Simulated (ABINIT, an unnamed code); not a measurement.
# W (Tungsten): phonons and their coupling to the electrons, part 6 of 7

How strong is the electron-phonon coupling in W (Tungsten)?

ABINIT 10.8.3; DFT PBE, scalar-relativistic, plane waves, PseudoDojo norm-conserving pseudopotentials.

So far, electron-phonon coupling constant: step 10 (coupling on the Fermi surface) 0.264. Also logarithmic mean frequency weighted by the coupling (K): step 10 212. The relaxed cell has a = 3.184 Å (conventional setting).

**11. Electron-phonon sums**

The same sum with Gaussians of 0.14 eV shows how far λ hangs on the way of summing.

The input, eph.abi:

```
# electron-phonon driver
optdriver 7
eph_task 1
getwfk_filepath "nscfo_WFK"
getddb_filepath "all_DDB"
getdvdb_filepath "all_DVDB"
ddb_ngqpt 4 4 4
eph_intmeth 1
eph_fsmear 0.005
eph_fsewin 0.15
symdynmat 0
dipdip 0
dipquad 0
quadquad 0
ph_ngqpt 12 12 12
ph_nqshift 1
ph_qshift 0.0 0.0 0.0
ph_intmeth 1
ph_smear 3.0 meV
ph_ndivsm 8
ph_nqpath 6
ph_qpath 
    0.0 0.0 0.0
    0.5 -0.5 0.5
    0.0 0.0 0.5
    0.0 0.0 0.0
    0.25 0.25 0.25
    0.5 -0.5 0.5
prtphdos 0

# basis, mesh and filling
ecut 31.0
ngkpt 24 24 24
nshiftk 1
shiftk 0.0 0.0 0.0
istwfk *1
occopt 7
tsmear 0.01
nband 13
nstep 100
diemac 1000000.0
prtebands 0
prtgsr 0

# cell and atoms
acell 5.211158293 5.211158293 5.211158293
rprim 
    -0.5773502692 0.5773502692 0.5773502692
    0.5773502692 -0.5773502692 0.5773502692
    0.5773502692 0.5773502692 -0.5773502692
ntypat 1
znucl 74
natom 1
typat 1
xred 
    0.0 0.0 0.0
pp_dirpath "./pseudo"
pseudos "W.upf"
```

Command:

```bash
> OMP_NUM_THREADS=1 mpirun -n 4 abinit eph.abi > eph.log
```

eph.abo, the main output file:

```text
[banners, grids, parts of the stress and lines that vanish by symmetry left out]
- input  file    -> eph.abi
- output file    -> eph.abo
- root for input  files -> ephi
- root for output files -> epho

 Symmetries : space group Im -3 m (#229); Bravais cI (body-center cubic)
================================================================================
 Values of the parameters that define the memory need of the present run
     intxc =       0    ionmov =       0      iscf =       7    lmnmax =       8
     lnmax =       8     mgfft =      30  mpssoang =       4    mqgrid =    3001
     natom =       1  nloc_mem =       1    nspden =       1   nspinor =       1
    nsppol =       1      nsym =      48    n1xccc =    2501    ntypat =       1
    occopt =       7   xclevel =       2
-    mband =          13        mffmem =           1         mkmem =         104
       mpw =         935          nfft =       27000          nkpt =         413
================================================================================
================================================================================

--------------------------------------------------------------------------------
------------- Echo of variables that govern the present computation ------------
--------------------------------------------------------------------------------
-
- outvars: echo of selected default values
-   iomode0 =  0 , fftalg0 =312 , wfoptalg0 =  0
-
- outvars: echo of global parameters not present in the input file
-  max_nthreads =    1
-
 -outvars: echo values of preprocessed input variables --------
            acell      5.2111582930E+00  5.2111582930E+00  5.2111582930E+00 Bohr
              amu      1.83850000E+02
        ddb_ngqpt        4    4    4
           dipdip           0
          dipquad           0
             ecut      3.10000000E+01 Hartree
       eph_fsewin      1.50000000E-01 Hartree
       eph_fsmear      5.00000000E-03 Hartree
      eph_intmeth           1
-          fftalg         312
           istwfk        1    0    0    0    0    0    0    0    0    0
                         0    0    1    0    0    0    0    0    0    0
                         0    0    0    0    0    0    0    0    0    0
                         0    0    0    0    0    0    0    0    0    0
                         0    0    0    0    0    0    0    0    0    0
                       outvar_i_n : Printing only first  50 k-points.
              ixc     -101130
              kpt      0.00000000E+00  0.00000000E+00  0.00000000E+00
                       4.16666667E-02  0.00000000E+00  0.00000000E+00
                       8.33333333E-02  0.00000000E+00  0.00000000E+00
                       1.25000000E-01  0.00000000E+00  0.00000000E+00
                       [...]
                       outvar_i_n : Printing only first  50 k-points.
         kptrlatt       24    0    0      0   24    0      0    0   24
          kptrlen      1.25067799E+02
P           mkmem         104
            natom           1
            nband          13
            ngfft          30      30      30
             nkpt         413
            nstep         100
             nsym          48
           ntypat           1
              occ      2.000000  2.000000  2.000000  2.000000  2.000000  2.000000
                       2.000000  0.000000  0.000000  0.000000  0.000000  0.000000
                       0.000000
                       2.000000  2.000000  2.000000  2.000000  2.000000  2.000000
                       [...]
                       prtocc : prtvol=0, do not print more k-points.
           occopt           7
        optdriver           7
       ph_intmeth        1
        ph_ndivsm           8
         ph_ngqpt       12   12   12
        ph_nqpath           6
         ph_smear      1.10247967E-04 Hartree
        prtebands           0
           prtgsr           0
         prtphdos           0
         quadquad           0
            rprim     -5.7735026920E-01  5.7735026920E-01  5.7735026920E-01
                       5.7735026920E-01 -5.7735026920E-01  5.7735026920E-01
                       5.7735026920E-01  5.7735026920E-01 -5.7735026920E-01
          spgroup         229
        symdynmat        0
           symrel      1  0  0   0  1  0   0  0  1      -1  0  0   0 -1  0   0  0 -1
                      -1 -1 -1   0  0  1   0  1  0       1  1  1   0  0 -1   0 -1  0
                       0  1  0   1  0  0  -1 -1 -1       0 -1  0  -1  0  0   1  1  1
                       0  0  1  -1 -1 -1   1  0  0       0  0 -1   1  1  1  -1  0  0
                       [...]
            typat      1
              wtk        0.00007    0.00087    0.00087    0.00087    0.00087    0.00087
                         0.00087    0.00087    0.00087    0.00087    0.00087    0.00087
                         0.00043    0.00174    0.00347    0.00347    0.00347    0.00347
                         0.00347    0.00347    0.00347    0.00347    0.00347    0.00347
                       [...]
                       outvars : Printing only first  50 k-points.
            znucl       74.00000

================================================================================

 chkinp: Checking input parameters for consistency.

================================================================================
== DATASET  1 ==================================================================
-   mpi_nproc: 4, omp_nthreads: 1 (-1 if OMP is not activated)

--- !DatasetInfo
iteration_state: {dtset: 1, }
dimensions: {natom: 1, nkpt: 413, mband: 13, nsppol: 1, nspinor: 1, nspden: 1, mpw: 935, }
cutoff_energies: {ecut:  31.0, pawecutdg:  -1.0, }
electrons: {nelect:   1.40000000E+01, charge:   0.00000000E+00, occopt:   7.00000000E+00, tsmear:   1.00000000E-02, }
meta: {optdriver: 7, eph_task: 1, }
...

 mkfilename: getwfk from: nscfo_WFK

 mkfilename: getddb from: all_DDB

 mkfilename: getdvdb from: all_DVDB

- Reading GS states from WFK file: nscfo_WFK
- Reading DDB from file: all_DDB
- Reading DVDB from file: all_DVDB

  ==== Info on the Cryst% object ====
 Real(R)+Recip(G) space primitive vectors, cartesian coordinates (Bohr,Bohr^-1):
 R(1)= -3.0086636  3.0086636  3.0086636  G(1)=  0.0000000  0.1661867  0.1661867
 R(2)=  3.0086636 -3.0086636  3.0086636  G(2)=  0.1661867  0.0000000  0.1661867
 R(3)=  3.0086636  3.0086636 -3.0086636  G(3)=  0.1661867  0.1661867  0.0000000
 Unit cell volume ucvol=  1.0893838E+02 bohr^3
 Angles (23,13,12)=  1.09471221E+02  1.09471221E+02  1.09471221E+02 degrees
 Time-reversal symmetry is present
 Reduced atomic positions [iatom, xred, symbol]:
    1)    0.0000000  0.0000000  0.0000000   W

 DDB file with 8 blocks has been read.
- Cannot find dielectric tensor and Born effective charges in DDB file: all_DDB
 Values initialized with zeros.
- Cannot find quadrupole tensor in DDB file: all_DDB
 Values initialized with zeros.
       Homogeneous q point set in the B.Z.
 Grid q points  :       64
  1)   0.00000000E+00  0.00000000E+00  0.00000000E+00
  2)   2.50000000E-01  0.00000000E+00  0.00000000E+00
  3)   5.00000000E-01  0.00000000E+00  0.00000000E+00
  4)  -2.50000000E-01  0.00000000E+00  0.00000000E+00
  5)   0.00000000E+00  2.50000000E-01  0.00000000E+00
  6)   2.50000000E-01  2.50000000E-01  0.00000000E+00
  7)   5.00000000E-01  2.50000000E-01  0.00000000E+00
  8)  -2.50000000E-01  2.50000000E-01  0.00000000E+00
  9)   0.00000000E+00  5.00000000E-01  0.00000000E+00
 10)   2.50000000E-01  5.00000000E-01  0.00000000E+00
 11)   5.00000000E-01  5.00000000E-01  0.00000000E+00
 12)  -2.50000000E-01  5.00000000E-01  0.00000000E+00
 13)   0.00000000E+00 -2.50000000E-01  0.00000000E+00
 14)   2.50000000E-01 -2.50000000E-01  0.00000000E+00
[...]
58)   2.50000000E-01  5.00000000E-01 -2.50000000E-01
 59)   5.00000000E-01  5.00000000E-01 -2.50000000E-01
 60)  -2.50000000E-01  5.00000000E-01 -2.50000000E-01
 61)   0.00000000E+00 -2.50000000E-01 -2.50000000E-01
 62)   2.50000000E-01 -2.50000000E-01 -2.50000000E-01
 63)   5.00000000E-01 -2.50000000E-01 -2.50000000E-01
 64)  -2.50000000E-01 -2.50000000E-01 -2.50000000E-01

 The interatomic forces have been obtained

--- Pseudopotential description ------------------------------------------------
- pspini: atom type   1  psp file is ./pseudo/W.upf

   1.63903531E+02                                ecore*ucvol(ha*bohr**3)
--------------------------------------------------------------------------------

 Linear tetrahedron method.
 Mesh step:  10.0 (meV) with npts: 10447
 From emin: -60.6 to emax:  43.9 (eV)
 Number of k-points in the IBZ: 413
 Fermi level:   1.91914432E+01 (eV)
 Total electron DOS at Fermi level in states/eV:   3.96117063E-01
 Total number of electrons at eF:   14.0

- Writing electron DOS to file: epho_EDOS

 ==== Fermi surface info ====
 FS integration done with gaussian method and broadening:  0.1 (meV)
 Total number of k-points in the full mesh: 13824
 For spin: 1
    Number of BZ k-points close to the Fermi surface: 13805 [ 99.9 %]
    Maximum number of bands crossing the Fermi level: 6
    min band: 5
    Max band: 10

 q-point =    0.000000E+00    0.000000E+00    0.000000E+00
 Mode number    Frequency (Ha)  Linewidth (Ha)  Lambda(q,n)
    1        0.000000E+00    0.000000E+00    0.000000E+00
    2        0.000000E+00    0.000000E+00    0.000000E+00
    3        0.000000E+00    0.000000E+00    0.000000E+00

 q-point =    2.500000E-01    0.000000E+00    0.000000E+00
 Mode number    Frequency (Ha)  Linewidth (Ha)  Lambda(q,n)
    1        4.468103E-04    2.117768E-07    3.132622E-02
    2        4.494501E-04    5.182828E-07    7.576695E-02
    3        7.257483E-04    1.318568E-06    7.392756E-02

 q-point =    5.000000E-01    0.000000E+00    0.000000E+00
 Mode number    Frequency (Ha)  Linewidth (Ha)  Lambda(q,n)
    1        5.685451E-04    4.249944E-06    3.882660E-01
    2        6.699598E-04    7.738699E-07    5.091508E-02
    3        9.865218E-04    5.611967E-06    1.702855E-01

 q-point =    2.500000E-01    2.500000E-01    0.000000E+00
 Mode number    Frequency (Ha)  Linewidth (Ha)  Lambda(q,n)
    1        6.687322E-04    7.304803E-07    4.823695E-02
    2        7.480603E-04    4.829380E-07    2.548556E-02
    3        8.765668E-04    9.108035E-07    3.500504E-02

 q-point =    2.500000E-01    2.500000E-01    2.500000E-01
 Mode number    Frequency (Ha)  Linewidth (Ha)  Lambda(q,n)
    1        7.928672E-04    1.121009E-06    5.266040E-02
    2        7.928672E-04    1.121009E-06    5.266040E-02
[...]
q-point =   -2.500000E-01    2.500000E-01    2.500000E-01
 Mode number    Frequency (Ha)  Linewidth (Ha)  Lambda(q,n)
[...]
3        8.941714E-04    5.028030E-06    1.857087E-01

 q-point =    5.000000E-01    5.000000E-01    2.500000E-01
 Mode number    Frequency (Ha)  Linewidth (Ha)  Lambda(q,n)
    1        6.842658E-04    2.669213E-06    1.683486E-01
    2        8.344085E-04    1.793640E-06    7.607706E-02
    3        9.051585E-04    4.323433E-07    1.558315E-02

 q-point =    5.000000E-01    5.000000E-01    5.000000E-01
 Mode number    Frequency (Ha)  Linewidth (Ha)  Lambda(q,n)
    1        8.026256E-04    2.116495E-06    9.702130E-02
    2        8.026256E-04    2.116495E-06    9.702130E-02
    3        8.026256E-04    2.116492E-06    9.702117E-02

 lambda=   0.2405

== END DATASET(S) ==============================================================
================================================================================

 -outvars: echo values of variables after computation
            acell      5.2111582930E+00  5.2111582930E+00  5.2111582930E+00 Bohr
           etotal      0.0000000000E+00
            fcart      0.0000000000E+00  0.0000000000E+00  0.0000000000E+00
           strten      0.0000000000E+00  0.0000000000E+00  0.0000000000E+00
================================================================================
```

Hardware: 4 MPI ranks of Intel Xeon Platinum 8375C at 2.90GHz (Ice Lake), shared host.

This step gave:

```yaml
electron_phonon_coupling_constant: 0.2405
logarithmic_mean_frequency_weighted_by_the_coupling: 215.5 K
```

Couplings of single modes at the solved wavevectors; frequencies and widths converted from Hartree. Mode couplings:

```
  q (fractions)  mode  frequency (cm⁻¹)  lambda  linewidth (GHz)
       0.25 0 0     1              98.1  0.0313             1.39
       0.25 0 0     2              98.6  0.0758             3.41
       0.25 0 0     3             159.3  0.0739             8.68
        0.5 0 0     1             124.8  0.3883            27.96
        0.5 0 0     2               147  0.0509             5.09
        0.5 0 0     3             216.5  0.1703            36.92
    0.25 0.25 0     1             146.8  0.0482             4.81
    0.25 0.25 0     2             164.2  0.0255             3.18
    0.25 0.25 0     3             192.4   0.035             5.99
 0.25 0.25 0.25     1               174  0.0527             7.38
 0.25 0.25 0.25     2               174  0.0527             7.38
 0.25 0.25 0.25     3               174  0.0527             7.38
-0.25 0.25 0.25     1             127.4  0.1761            13.23
-0.25 0.25 0.25     2             127.4  0.1761            13.23
-0.25 0.25 0.25     3             196.2  0.1857            33.08
   0.5 0.5 0.25     1             150.2  0.1683            17.56
   0.5 0.5 0.25     2             183.1  0.0761             11.8
   0.5 0.5 0.25     3             198.7  0.0156             2.84
    0.5 0.5 0.5     1             176.2   0.097            13.93
    0.5 0.5 0.5     2             176.2   0.097            13.93
    0.5 0.5 0.5     3             176.2   0.097            13.93
```

ω_log is not in the output file: it is worked out here from the mode couplings with the weights of the stars. The run also writes an interpolated α²F; it is smeared by 3 meV, which distorts soft spectra, and is not used here.

λ sums to 0.24 on the q mesh, where the acoustic modes at Γ count as zero, against 0.26 by tetrahedra; the strongest single coupling, 0.39, is that of mode 1 at q = (0.5 0 0).

**12. Coupling on the Fermi surface**

The same sum with Gaussians of 0.27 eV shows how far λ hangs on the way of summing.

eph.abi, as its differences from that of step 11:

```diff
@@ -8,3 +8,3 @@
 eph_intmeth 1
-eph_fsmear 0.005
+eph_fsmear 0.01
 eph_fsewin 0.15
```

eph.abo, the main output file:

```text
[banners, grids, parts of the stress and lines that vanish by symmetry left out]
- input  file    -> eph.abi
- output file    -> eph.abo
- root for input  files -> ephi
[...]
Symmetries : space group Im -3 m (#229); Bravais cI (body-center cubic)
[...]
mpw =         935          nfft =       27000          nkpt =         413
[...]
== DATASET  1 ==================================================================
[...]
cutoff_energies: {ecut:  31.0, pawecutdg:  -1.0, }
[...]
Total number of k-points in the full mesh: 13824
[...]
lambda=   0.3833
[...]
fcart      0.0000000000E+00  0.0000000000E+00  0.0000000000E+00
           strten      0.0000000000E+00  0.0000000000E+00  0.0000000000E+00
================================================================================

[key lines of the parts left out:]
Fermi level:   1.91914432E+01 (eV)
```

Read from the output:

```yaml
electron_phonon_coupling_constant: 0.3833
logarithmic_mean_frequency_weighted_by_the_coupling: 212.3 K
```

Couplings of single modes at the solved wavevectors; frequencies and widths converted from Hartree. Mode couplings:

```
  q (fractions)  mode  frequency (cm⁻¹)  lambda  linewidth (GHz)
       0.25 0 0     1              98.1  0.0545             2.42
       0.25 0 0     2              98.6  0.1214             5.47
       0.25 0 0     3             159.3  0.0942            11.06
        0.5 0 0     1             124.8  0.6853            49.36
        0.5 0 0     2               147  0.0482             4.82
        0.5 0 0     3             216.5  0.1018            22.08
    0.25 0.25 0     1             146.8   0.099             9.87
    0.25 0.25 0     2             164.2  0.0558             6.95
    0.25 0.25 0     3             192.4  0.0623            10.67
 0.25 0.25 0.25     1               174  0.0748            10.48
 0.25 0.25 0.25     2               174  0.0748            10.48
 0.25 0.25 0.25     3               174  0.0748            10.48
-0.25 0.25 0.25     1             127.4  0.2159            16.22
-0.25 0.25 0.25     2             127.4  0.2159            16.22
-0.25 0.25 0.25     3             196.2  0.1384            24.65
   0.5 0.5 0.25     1             150.2  0.3357            35.02
   0.5 0.5 0.25     2             183.1  0.1245            19.31
   0.5 0.5 0.25     3             198.7  0.0516             9.42
    0.5 0.5 0.5     1             176.2  0.3524            50.58
    0.5 0.5 0.5     2             176.2  0.3524            50.58
    0.5 0.5 0.5     3             176.2  0.3524            50.58
```

ω_log is not in the output file: it is worked out here from the mode couplings with the weights of the stars. The run also writes an interpolated α²F; it is smeared by 3 meV, which distorts soft spectra, and is not used here.

λ sums to 0.38 on the q mesh, where the acoustic modes at Γ count as zero, against 0.26 by tetrahedra; the strongest single coupling, 0.69, is that of mode 1 at q = (0.5 0 0).

**13. The ways of summing compared**

On a dense enough mesh, tetrahedra and narrow Gaussians give the same coupling.

λ by way of summing:

```
Fermi-surface sums  lambda (q mesh)  ω_log (K)
        tetrahedra           0.2643      212.2
 Gaussian 0.005 Ha           0.2405      215.5
  Gaussian 0.01 Ha           0.3833      212.3
```

An estimate of Tc was made after this but is left out: it hangs exponentially on λ, which these sums or this cell don't settle.

On the q mesh λ spans 0.24 to 0.38, so the value hangs on the way of summing and is not settled.

(Continued in part 7 of 7.)

[Host names and launcher messages were left out of these logs when they were recorded.]

[Logs are printed without paths, hosts, clocks, repeated set-up lines and the standing remarks that a program may print on its own settings, such as how far it seeks lower states.]

[Hosts, paths, dates, database ids (printed as entryN), source tags and the programs' standing remarks are cut or masked in the printed files.]
